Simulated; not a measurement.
# CsGeBr3 (R3m): the dielectric response by several routes

Aim: the electronic dielectric constant of CsGeBr3 (R3m) by perturbation theory and the RPA step of G0W0.

Main program and level: unnamed code; linear response on PBE, plane waves, PAW.

In doubt: the program warns that the response may not be converged on this k-mesh (step 2), which bears on dielectric and field responses.

**1. The structure**

It takes space group R3m (No. 160, trigonal). The conventional cell has a = 7.939 Å, b = 7.939 Å, c = 10.005 Å, α = 90.00°, β = 90.00°, γ = 120.00°. Cs has 12 Br at 3.97 to 4.09 Å nearest. Nearest to Ge lie 6 Br at 2.55 to 3.14 Å. Nearest to Br lie 2 Ge at 2.55 to 3.14 Å and 4 Cs at 3.97 to 4.09 Å. Farther neighbours and most contacts between anions are not listed.

The cell and positions are those that the Materials Project relaxed with its own functionals (PBE, PBE+U or r2SCAN), kept fixed. Spin-orbit coupling is left out unless a step names it. The default PAW set here is soft_2. Its files were made with PBE.

**2. Response to a homogeneous field**

ε∞ sets how strongly the crystal screens. Perturbation theory gives it with local fields and without a sum over empty bands.

This step: dielectric response by perturbation theory, PBE, plane waves, PAW.

Input file input.yaml:

```yaml
crystal:
  lattice:
    - [3.9692828316, 2.2916665113, 3.3349688208]
    - [-3.9692828316, 2.2916665113, 3.3349688208]
    - [0.0, -4.5833330226, 3.3349688208]
  atoms:
    - { symbol: Cs, position: [0.00130404, 0.00130404, 0.00130404] }
    - { symbol: Ge, position: [0.47708291, 0.47708291, 0.47708291] }
    - { symbol: Br, position: [0.02866813, 0.50547246, 0.50547246] }
    - { symbol: Br, position: [0.50547246, 0.50547246, 0.02866813] }
    - { symbol: Br, position: [0.50547246, 0.02866813, 0.50547246] }
kpoints:
  mp_grid: { grid: [4, 4, 4] }
hamiltonian:
  xc: pbe
scf:
  occupations: { method: fixed }
dielectric: {}
```

Run with:

```
dft run input.yaml --threads 3 --pin off --max-ram 64512MiB --backend cuda --events-out ev --progress --plain --runs-dir out --devices 1 --max-vram 24GiB  # rebuilt from the run's record
```

Numbers of over 12 decimals in the logs are rounded to 6 here.

Output:

```text
GPUs: using 1 of 1 available (devices: 1).
Engine: dft, x86_64-unknown-linux-gnu
Pseudopotentials: kind: paw
Pseudopotential: Cs, paw, valence charge 9, recommended cutoff 420 eV (normal), Cs.paw
Pseudopotential: Ge, paw, valence charge 14, recommended cutoff 420 eV (normal), Ge.paw
Pseudopotential: Br, paw, valence charge 7, recommended cutoff 420 eV (normal), Br.paw
Functional definition: PBE
  parameter kappa = 0.804
  parameter beta = 0.066725
  exchange = pbe_x(kappa = kappa, mu = beta*pi^2/3)
  correlation = pbe_c(beta = beta)
device memory: the entry about to start is reckoned to put 1.6 GiB on a device that reports 67.1 GiB free (of which the cap on the GPU budget leaves the run 24.0 GiB)
GPU FFT provider: cuFFT
GPU libraries: cuBLAS 13.8.2, cuFFT 12.4.0, cuSOLVER 12.3.4
Crystal: 5 atoms, lattice volume = 182.015 Å³
Basis set: ecut = 420 eV, 3569 PW (Γ), exchange–correlation on 80×80×80 points (8 copies of the dense FFT grid, shifted against one another)
Bands: 27, of which v1, the nominal top of the filled ones, is band 22 counted from 1 (21 counted from 0)
Symmetry: 6 space group operations
k-points: 24 of 64 (irreducible under 2 space group operations, time reversal used)
Non-local potential: Cs, projectors of the file, l = 0: 3, l = 1: 2, l = 2: 2, l = 3: 2
Non-local potential: Ge, projectors of the file, l = 0: 2, l = 1: 2, l = 2: 3, l = 3: 1
Non-local potential: Br, projectors of the file, l = 0: 2, l = 1: 2, l = 2: 2
PAW form: soft (Blöchl's): semilocal exchange-correlation on the pseudo side does not see the compensation charge
PAW one-centre angular grid: Cs, 194 points (default); XC on 64 Gauss nodes
PAW one-centre angular grid: Ge, 590 points (default); XC on 64 Gauss nodes
PAW one-centre angular grid: Br, 110 points (default); XC on 64 Gauss nodes
Initial density: superposition of atomic densities (neutral atoms: chi_scale 0, normalization atom), corrected by the library's trained network
Initial wavefunctions: pseudopotential atomic-orbital guess
GPU buffer pool allocated for 64000 grid points (all kernels)
GPU transforms: local potential and band sums: pruned to the plane-wave sphere, on 40×40×40
Functional: x = pbe(κ = 0.804, μ = 0.219515), c = pbe(β = 0.066725)
SCF iter   1: F=—  HF=-18320.940966 eV  |F-HF|=—  |Δ(HF+E_count)|=         —  Δρ=1.08e-3  dr2=2.93e-3  ethr=1.77e-3  ⟨swp⟩=5.9  Hψ=2686  notcnv=0  defer=64
preconditioner: auto → Resta (q_TF=auto, 2.153 Å⁻¹)  ε∞=3.3  [insulator: Δε(μ)=1.226 eV  Ē_g=10.367 eV  n_scr=26 (ndim 8)  ℏωp=15.6 eV  f_vac=0.040  ε∞_Penn≈3.3]
SCF iter   2: F=—  HF=-18320.941111 eV  |F-HF|=—  |Δ(HF+E_count)|=   1.46e-4  Δρ=4.95e-4  dr2=3.51e-4  ethr=6.66e-6  ⟨swp⟩=3.2  Hψ=1528  notcnv=0  defer=71
SCF iter   3: F=—  HF=-18320.941226 eV  |F-HF|=—  |Δ(HF+E_count)|=   1.14e-4  Δρ=1.50e-4  dr2=2.88e-5  ethr=7.97e-7  ⟨swp⟩=2.2  Hψ=1140  notcnv=0  defer=69
SCF iter   4: F=—  HF=-18320.941304 eV  |F-HF|=—  |Δ(HF+E_count)|=   7.87e-5  Δρ=3.54e-5  dr2=2.43e-6  ethr=6.55e-8  ⟨swp⟩=2.0  Hψ=1152  notcnv=0  defer=65
SCF iter   5: F=—  HF=-18320.941218 eV  |F-HF|=—  |Δ(HF+E_count)|=   8.64e-5  Δρ=1.32e-5  dr2=4.02e-7  ethr=5.53e-9  ⟨swp⟩=2.0  Hψ=1176  notcnv=0  defer=63
SCF iter   6: F=—  HF=-18320.941218 eV  |F-HF|=—  |Δ(HF+E_count)|=   3.17e-7  Δρ=3.65e-6  dr2=2.72e-8  ethr=9.13e-10  ⟨swp⟩=2.0  Hψ=1152  notcnv=0  defer=63
SCF iter   7: F=—  HF=-18320.941218 eV  |F-HF|=—  |Δ(HF+E_count)|=   3.52e-8  Δρ=7.38e-7  dr2=1.17e-9  ethr=6.19e-11  ⟨swp⟩=2.0  Hψ=939  notcnv=0  defer=63
SCF iter   8: F=-18320.941218 eV  HF=-18320.941218 eV  |F-HF|=1.89e-10  |Δ(HF+E_count)|=   2.70e-9  Δρ=1.80e-7  dr2=8.54e-11  ethr=1.00e-12  ⟨swp⟩=10.5  Hψ=3436  notcnv=0
SCF 1 converged in 8 iterations: F = -18320.941218 eV  dr2 = 8.54e-11
  greatest PAW one-centre occupation: 0.998 electrons in one spin orbital (limit 2), on the Ge atom at site 1 (counted from 0), in its partial waves of l = 2
the response reads at least the filled bands of the reference SCF and the lowest empty band at each k-point, and that SCF's band table does not vouch for those bands. The notice of the band table in this run's record says why
device memory: the entry about to start is reckoned to put 0.6 GiB on a device that reports 65.0 GiB free (of which the cap on the GPU budget leaves the run 24.0 GiB)
NSCF: frozen V_eff on 1 k-points
device memory: the entry about to start is reckoned to put 0.6 GiB on a device that reports 65.0 GiB free (of which the cap on the GPU budget leaves the run 24.0 GiB)
NSCF: frozen V_eff on 1 k-points
device memory: the entry about to start is reckoned to put 0.6 GiB on a device that reports 65.0 GiB free (of which the cap on the GPU budget leaves the run 24.0 GiB)
NSCF: frozen V_eff on 1 k-points
device memory: the entry about to start is reckoned to put 0.6 GiB on a device that reports 65.0 GiB free (of which the cap on the GPU budget leaves the run 24.0 GiB)
NSCF: frozen V_eff on 1 k-points
device memory: the entry about to start is reckoned to put 0.6 GiB on a device that reports 65.0 GiB free (of which the cap on the GPU budget leaves the run 24.0 GiB)
NSCF: frozen V_eff on 1 k-points
device memory: the entry about to start is reckoned to put 0.1 GiB on a device that reports 65.0 GiB free (of which the cap on the GPU budget leaves the run 24.0 GiB)
device memory: the entry about to start is reckoned to put 1.6 GiB on a device that reports 65.0 GiB free (of which the cap on the GPU budget leaves the run 24.0 GiB)
DFPT response loops at Γ: preconditioner auto → Resta (q_TF=auto, 2.153 Å⁻¹)  ε∞=7.0 (no band partly filled); β = 1.00, the filter's whole step (`scf.mixing.beta` (0.50) is not read by the response loops at its default; to damp them type it under 1.00, their step now; it binds the ground state too); Broyden in place of MSR1
── the response to a field inside a basis, on 8×8×8 k-points: an SCF that follows is theirs, and a resumed run solves both again ──
device memory: the entry about to start is reckoned to put 0.4 GiB on a device that reports 62.3 GiB free (of which the cap on the GPU budget leaves the run 24.0 GiB)
GPU FFT provider: cuFFT
GPU libraries: cuBLAS 13.8.2, cuFFT 12.4.0, cuSOLVER 12.3.4
Bands: 23, of which v1, the nominal top of the filled ones, is band 22 counted from 1 (21 counted from 0)
k-points: 60
Initial density: handed on by an earlier stage of this run
Initial wavefunctions: pseudopotential atomic-orbital guess (no wavefunctions were taken with the density)
GPU buffer pool allocated for 64000 grid points (all kernels)
GPU transforms: band sums: pruned to the plane-wave sphere, on 40×40×40
Eigensolver: Dense (60 Hₖ)
SCF iter   1: F=—  HF=-18320.950953 eV  |F-HF|=—  |Δ(HF+E_count)|=         —  Δρ=3.93e-4  dr2=2.32e-4  ethr=1.00e-1
preconditioner: auto → Resta (q_TF=auto, 2.153 Å⁻¹)  ε∞=4.1  [insulator: Δε(μ)=1.442 eV  Ē_g=8.896 eV  n_scr=26 (ndim 8)  ℏωp=15.6 eV  f_vac=0.040  ε∞_Penn≈4.1]
SCF iter   2: F=—  HF=-18320.950925 eV  |F-HF|=—  |Δ(HF+E_count)|=   2.83e-5  Δρ=2.05e-4  dr2=5.41e-5  ethr=5.27e-7
SCF iter   3: F=—  HF=-18320.950928 eV  |F-HF|=—  |Δ(HF+E_count)|=   2.57e-6  Δρ=3.45e-5  dr2=2.45e-6  ethr=1.23e-7
SCF iter   4: F=—  HF=-18320.950928 eV  |F-HF|=—  |Δ(HF+E_count)|=   8.43e-7  Δρ=1.19e-5  dr2=3.35e-7  ethr=5.58e-9
SCF iter   5: F=-18320.950928 eV  HF=-18320.950928 eV  |F-HF|=1.01e-8  |Δ(HF+E_count)|=   1.09e-7  Δρ=4.70e-6  dr2=6.55e-8  ethr=7.60e-10
SCF 1 converged in 5 iterations: F = -18320.950928 eV  dr2 = 6.55e-8
device memory: the entry about to start is reckoned to put 0.1 GiB (of the 0.2 GiB reckoned in all, the device holds 0.1 GiB already) on a device that reports 61.8 GiB free (of which the cap on the GPU budget leaves the run 23.8 GiB)
device memory: the entry about to start is reckoned to put 2.9 GiB on a device that reports 61.8 GiB free (of which the cap on the GPU budget leaves the run 23.8 GiB)
DFPT response loops at Γ: preconditioner auto → Resta (q_TF=auto, 2.153 Å⁻¹)  ε∞=6.4 (no band partly filled); β = 1.00, the filter's whole step (`scf.mixing.beta` (0.50) is not read by the response loops at its default; to damp them type it under 1.00, their step now; it binds the ground state too); Broyden in place of MSR1
WARN: field response: inside a basis, on 8×8×8 points, no mesh in reach settles it: take ε∞, Z* and everything formed from them with what they may err, as stated (eps_inf_uncertainty, zstar_uncertainty_e), and compare with field_mesh: kpoints on a denser kpoints.mp_grid
SCF converged after 8 iterations
Free energy (F): -18320.941218 eV
Harris-Foulkes:  -18320.941218 eV  (|F-HF|=1.89e-10)
Internal energy: -18320.941218 eV  (E = F + TS)
E sigma→0 (E₀):  -18320.941218 eV
Fermi energy:    4.020961 eV
--- Per-component energies (eV) ---
  E_band       = -321.965873
  E_kinetic    = 651.012547
  E_local      = -4109.471648  (includes V_loc(G=0)·N_el)
  E_nonlocal   = 654.227791
  E_hartree    = 1670.035832
  E_xc         = -1042.897964
  E_vxc        = -500.743397  (∫ρ·V_xc dr)
  E_paw        = -13820.436344  (= ΣΔE_a)
  E_vpaw       = -357.063007  (= ΣTr[D̂ρ^β])
  E_aug_tail   = 0.000284  (compensation charges beyond the density's cutoff)
  E_ewald      = -2323.411715
  E_smearing   = -0.000000  (= −TS)
  E_closure    = -0.000000  (closes the sum)
  Σ components = -18320.941218   (vs F -18320.941218, Δ=0.00e0)
--- Band table (eV; the first three rows and the last of 24) ---
  k-point 0: bands = [... 18 lower, 1.6646, 1.7952, 1.7952, 1.8502, 7.0820, 7.9393, 7.9393, 8.1683, ... 1 higher]
  k-point 1: bands = [... 18 lower, 1.6044, 1.6057, 1.7252, 1.9649, 7.6248, 7.7560, 8.3705, 8.4191, ... 1 higher]
  k-point 2: bands = [... 18 lower, 1.5365, 1.5388, 1.6598, 2.4388, 6.1924, 8.5540, 8.6794, 8.9904, ... 1 higher]
  k-point 23: bands = [... 18 lower, 2.1484, 2.1484, 2.1643, 4.0210, 5.2329, 5.4342, 5.4342, 8.5895, ... 1 higher]
--- Dielectric response (ions clamped): 3 representative field directions + reference, inside a basis on a mesh of 512 k-points (Σ response iterations 18) ---
  ε∞ (high-frequency dielectric tensor):
        4.928287     0.000000     0.000000
        0.000000     4.928287    -0.000000
        0.000000    -0.000000     4.805851
  Born effective charges Z* (e; rows j = field, columns β = displacement):
    site 0:
         1.36255    0.00000    0.00000
         0.00000    1.36255   -0.00000
         0.00000    0.00000    1.32933
    site 1:
         3.57752    0.00000    0.00000
         0.00000    3.57752   -0.00000
         0.00000   -0.00000    2.92200
    site 2:
        -2.14423   -0.86176   -1.13849
        -0.86176   -1.14915   -0.65731
        -1.06278   -0.61359   -1.41711
    site 3:
        -0.65162   -0.00000   -0.00000
        -0.00000   -2.64176    1.31462
        -0.00000    1.22719   -1.41711
    site 4:
        -2.14423    0.86176    1.13849
         0.86176   -1.14915   -0.65731
         1.06278   -0.61359   -1.41711
  Z* charge neutrality: 7.053e-3 e pre-enforcement
  solved inside a basis spanned on kpoints, on 8×8×8 k-points transformed towards the longest dipole, which do not settle them: ε∞ is read to err by 2.6e-2, Z* by 4.6e-2 e (field_mesh: kpoints solves on kpoints); Z* is corrected for what the basis lacks
```

Wall time 24 s (1 × NVIDIA H100 80GB HBM3 (shared by 3 runs) with 3 threads of AMD EPYC 7R13 (Zen 3), shared host); peak memory 2.3 GiB.

Numbers from this step:

* stated error of ε∞: 0.026

One over ε∞ averages 0.20, somewhat under the quarter of exact exchange in PBE0.

High-frequency dielectric tensor:

```
4.93 0.00 0.00
0.00 4.93 0.00
0.00 0.00 4.81
```

Born effective charge (e), principal values of the symmetric part by kind of site:

```
atom  atoms with these values    low  middle   high   mean
 Cs1                        1   1.33    1.36   1.36   1.35
 Ge2                        1   2.92    3.58   3.58   3.36
 Br3                        3  -3.44   -0.65  -0.62  -1.57
```

In full for Ge2:

```
3.58 0.00 0.00
0.00 3.58 0.00
0.00 0.00 2.92
```

**3. RPA screening from the G0W0 run**

G0W0 replaces the xc potential by the self-energy, built once from these orbitals. Only a window of levels is corrected, while the sums run over the empty bands that the input names.

This step: G0W0 on PBE, plane waves, PAW.

Changes to input.yaml since step 2:

```diff
@@ -17,2 +17,7 @@
   occupations: { method: fixed }
-dielectric: {}
+gw:
+  n_empty_bands: 998
+  ecut_chi: 180.0
+  qp_bands: [v2, c2]
+  qp_kpoints: band_edges
+  screening: { model: contour_deformation }
```

Output:

```text
GPUs: using 1 of 1 available (devices: 1).
[...]
GPU FFT provider: cuFFT
GPU libraries: cuBLAS 13.8.2, cuFFT 12.4.0, cuSOLVER 12.3.4
Crystal: 5 atoms, lattice volume = 182.015 Å³
Basis set: ecut = 420 eV, 3569 PW (Γ)
Bands: 27, of which v1, the nominal top of the filled ones, is band 22 counted from 1 (21 counted from 0)
[... 1 set-up line as in the run before ...]
[...]
k-points: 13 of 64 (time reversal used)
[...]
10    23      5.5208    -8.7183    -3.5735   -12.5446  0.7675     5.7752     5.7736  root
    10    24      5.6766    -8.5176    -3.5924   -12.3576  0.7656     5.9257     5.9241  root
    12    21      2.1643   -19.7570     2.5088   -15.9931  0.7364     0.8492     0.9091  root ?
    12    22      4.0210   -17.9240     0.5364   -16.5773  0.7568     3.1901     3.2108  root
    12    23      5.2329    -8.4956    -3.5148   -12.2568  0.7712     5.4808     5.4794  root
    12    24      5.4342    -8.1714    -3.5338   -11.9441  0.7694     5.6746     5.6732  root
[key lines of the parts left out:]
SCF converged after 6 iterations
Free energy (F): -18320.941530 eV
Fermi energy:    4.020976 eV
```

The job ended after 59 s (1 × NVIDIA H100 80GB HBM3 (shared by 3 runs) with 3 threads; peak memory 4.2 GiB).

Numbers from this step:

* bands summed: 1020
* RPA ε∞ on this mesh (eigenvalues): 5.769, 5.769, 6.058
* plane waves in the screening matrix: 1009
* G0W0 gap on the mesh: 2.269 eV
* k of the valence top: -0.5, -0.5, -0.5
* k of the conduction bottom: -0.5, -0.5, -0.5
* starting gap on the mesh: 1.212 eV
* least direct G0W0 gap on the computed points: 2.269 eV

The gap on the mesh goes from 1.21 eV to 2.27 eV, a correction of +1.06 eV. Between the two edge states, bare exchange in place of the xc potential would open the gap by 5.11 eV, and correlation takes back 4.05 eV.

Mean over the mesh in bins of 0.25 1/Å. The static inverse dielectric function, diagonal by length of q+G:

length of q+G (Å⁻¹), static inverse dielectric function, diagonal and a bar from the least value:
```
     0.28      0.291 
     0.53      0.350 ###
     0.78      0.417 #####
     1.24      0.540 ###########
     1.50      0.606 #############
     1.76      0.667 ################
     2.01      0.721 ##################
     2.51      0.805 ######################
     2.76      0.835 #######################
     3.00      0.861 ########################
     3.25      0.882 #########################
     3.75      0.916 ###########################
     4.00      0.931 ###########################
     4.25      0.943 ############################
     4.50      0.953 ############################
     5.00      0.967 #############################
     5.25      0.973 #############################
     5.50      0.978 #############################
     5.75      0.982 ##############################
     6.25      0.988 ##############################
     6.50      0.991 ##############################
     6.75      0.993 ##############################
```

**4. The values together**

Times are wall times on 1 × NVIDIA H100 80GB HBM3 (shared by 3 runs) with 3 threads of AMD EPYC 7R13 (Zen 3), shared host, good to a factor of about two.

| method | mesh | ε∞, low | middle | high | mean | time |
| --- | --- | --- | --- | --- | --- | --- |
| perturbation theory (local fields and xc kernel) | 4×4×4 (response on 512 points) | 4.81 | 4.93 | 4.93 | 4.89 | 24 s |
| RPA with local fields, on the GW mesh | 4×4×4 | 5.77 | 5.77 | 6.06 | 5.87 | 59 s |

**5. Summary of results**

- perturbation theory (local fields and xc kernel): 4.81, 4.93, 4.93
- RPA with local fields, on the GW mesh: 5.77, 5.77, 6.06

**Reading.** Mean Born effective charge: Cs1 1.35, Ge2 3.36, Br3 -1.57 e. The RPA values on the 4×4×4 mesh average 1.20 times those of perturbation theory (means 5.87 and 4.89). Without the xc kernel RPA should lie a little lower; it lies higher here. Perturbation theory sums its response on a denser mesh of its own, so the coarser sum of the GW run is the likely cause. PBE usually puts the gap too low, which tends to raise ε∞. Ions are clamped, so the lattice part of the static constant is not in these numbers.

[Paths, hosts, dates, memory and timing lines, banners, echoed tables and standing remarks are left out of the program output.]

[Logs are printed without paths, hosts, clocks, repeated set-up lines and the standing remarks that a program may print on its own settings, such as how far it seeks lower states.]

[Runs of the session that timed out or met a known fault of the program may be left out.]

[Cells called generated may have been cut or substituted from an entry of the Crystallography Open Database or the Materials Project.]

[Hosts, paths, dates, database ids (printed as entryN), source tags and the programs' standing remarks are cut or masked in the printed files.]
